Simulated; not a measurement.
Two G0W0 runs on SiO2 (P6_322).

```yaml
crystal:
  lattice:
    - [5.06907, 0.00000, 0.00000]
    - [-2.53454, 4.38995, 0.00000]
    - [0.00000, 0.00000, 8.55849]
  atoms:
    - { symbol: Si, position: [0.66667, 0.33333, 0.93713] }
    - { symbol: Si, position: [0.66667, 0.33333, 0.56287] }
    - { symbol: Si, position: [0.33333, 0.66667, 0.06287] }
    - { symbol: Si, position: [0.33333, 0.66667, 0.43713] }
    - { symbol: O, position: [0.00000, 0.42126, 0.00000] }
    - { symbol: O, position: [0.42126, 0.42126, 0.50000] }
    - { symbol: O, position: [0.57874, 0.00000, 0.50000] }
    - { symbol: O, position: [0.57874, 0.57874, 0.00000] }
    - { symbol: O, position: [0.00000, 0.57874, 0.50000] }
    - { symbol: O, position: [0.66667, 0.33333, 0.75000] }
    - { symbol: O, position: [0.33333, 0.66667, 0.25000] }
    - { symbol: O, position: [0.42126, 0.00000, 0.00000] }
```

The cell and positions are those that the Materials Project relaxed with its own functionals (PBE, PBE+U or r2SCAN), kept fixed.

The first (start LDA, 3×3×2 mesh, 432 empty bands, screening to 100 eV, PAW set soft_1 files; 1 × NVIDIA H100 80GB HBM3 (shared by 6 runs) with 2 threads of AMD EPYC 7R13 (Zen 3), shared host) gave, on its mesh: starting gap 5.43 eV, G0W0 gap 8.40 eV, RPA ε∞ (mean) 2.11, 21 s.

The second changes files from PAW set soft_1 to hard PAW and mesh from 3×3×2 to 6×6×2. What does it give?

It gave: starting gap 5.41 eV, G0W0 gap 8.40 eV, RPA ε∞ (mean) 2.11, 78 s. The G0W0 gap moves by −0.01 eV, −0.01 eV from the start and +0.004 eV from the correction. Σc changes by −0.02 eV at the valence top and +0.02 eV at the conduction bottom, and Σx − Vxc between them by −0.03 eV.

Limits: not at the basis limit; coarse k mesh.

[Paths, hosts, dates, memory and timing lines, banners, echoed tables and standing remarks are left out of the program output.]

[Logs are printed without paths, hosts, clocks, repeated set-up lines and the standing remarks that a program may print on its own settings, such as how far it seeks lower states.]

[Runs of the session that timed out or met a known fault of the program may be left out.]

[Cells called generated may have been cut or substituted from an entry of the Crystallography Open Database or the Materials Project.]

[Hosts, paths, dates, database ids (printed as entryN), source tags and the programs' standing remarks are cut or masked in the printed files.]
